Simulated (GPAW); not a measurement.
Planning a run of GPAW 26.7.0 on ZrSeS (P3m1). The input:

```python
import json
import numpy as np
from gpaw.mpi import world
from gpaw import GPAW

calc = GPAW('gs.gpw').fixed_density(kpts={'size': (6, 6, 4), 'gamma': True},
    nbands=78,
    convergence={'bands': 67},
    txt='nscf.txt')
calc.write('full.gpw', mode='all')
res = {}
kpts = calc.get_ibz_k_points()
res['kpts'] = kpts
res['eigenvalues'] = [calc.get_eigenvalues(kpt=k) for k in range(len(kpts))]
res['n_electrons'] = calc.get_number_of_electrons()

if world.rank == 0:
    with open('result.json', 'w') as f:
        json.dump(res, f, default=lambda x: x.tolist())
```

```sh
mpirun -n 4 gpaw python run.py
```

The stored states that it reads are on a 6×6×4 mesh. The structure is trigonal, space group P3m1 (No. 156). The conventional cell has a = 3.750 Å, b = 3.750 Å, c = 6.235 Å, α = 90.00°, β = 90.00°, γ = 120.00°. Nearest to Zr lie 3 S at 2.57 Å and 3 Se at 2.70 Å. Nearest to Se lie 3 Zr at 2.70 Å. Nearest to S lie 3 Zr at 2.57 Å. Farther neighbours and most contacts between anions are not listed.

Q: Estimate wall time and host memory on 4 MPI ranks of Arm Neoverse V2, shared host.

It took 16 s; on shared hardware allow 8 s to 32 s. Peak host memory was 0.76 GiB.

[Paths, hosts, dates, memory and timing lines, banners, echoed tables and standing remarks are left out of the program output.]

[Logs are printed without paths, hosts, clocks, repeated set-up lines and the standing remarks that a program may print on its own settings, such as how far it seeks lower states.]

[Runs of the session that timed out or met a known fault of the program may be left out.]

[Hosts, paths, dates, database ids (printed as entryN), source tags and the programs' standing remarks are cut or masked in the printed files.]
